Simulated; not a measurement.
Records of electronic-structure calculations.

```json
{"subject": "ZnCu (Pm-3m): thermal expansion from first principles", "lattice_ang": [[2.9637, 0.0, 0.0], [0.0, 2.9637, 0.0], [0.0, 0.0, 2.9637]], "atoms": [["Zn", 0.5, 0.5, 0.5], ["Cu", 0.0, 0.0, 0.0]], "method": "DFT PBE, scalar-relativistic, plane waves, PAW", "program": "unnamed code", "settings_of_one_run": "cutoff 487.2 eV, 16×16×16 k-mesh, Methfessel-Paxton occupations, smearing width 0.2 eV, highest temperature 850 K, 2×2×2 q-mesh", "cost": "5 runs, 39 min in all on 4 threads of Arm Neoverse V2, shared host (the runs of this entry)", "notes": "The program’s warnings: thermal expansion settings. The q-mesh is coarse, and the expansion can converge slowly with it. Between 298.15 and 750 K the bulk modulus falls by 33 % and the Grüneisen parameter grows; in this range the quasi-harmonic approximation, which lacks anharmonicity at fixed volume, tends to overshoot. C_P at room temperature is 102 % of the classical 3R an atom; C_V is 97 %, and the rest is expansion work. In this metal the study includes the electrons’ free energy, which adds a term that grows with temperature, so the heat capacities need not level off at 3R. The study on the 4×4×4 q-mesh stopped because modes went imaginary in one of its cells, a sign that the phase is near an instability or that the meshes are too coarse for it.", "results": {"settings_of_these_figures": "PBE, 487.2 eV, k 16×16×16, q 2×2×2", "volume_expansion_coefficient_at_298_k": "75.59 1e-6/K", "c_p_at_298_k": "25.55 J/mol-atom/K", "entropy_at_298_k": "39.36 J/mol-atom/K", "isothermal_bulk_modulus_at_298_k": "99.34 GPa", "grueneisen_parameter_at_298_k": "2.486", "volume_at_298_k": "13.30 Å³/atom", "principal_linear_expansion_coefficients_at_298_k": "25.2, 25.2, 25.2 1e-6/K"}}
```

[Logs are printed without paths, hosts, clocks, repeated set-up lines and the standing remarks that a program may print on its own settings, such as how far it seeks lower states.]

[Hosts, paths, dates, database ids (printed as entryN), source tags and the programs' standing remarks are cut or masked in the printed files.]

[A step with changed settings may run another functional than the one named; its input shows which.]
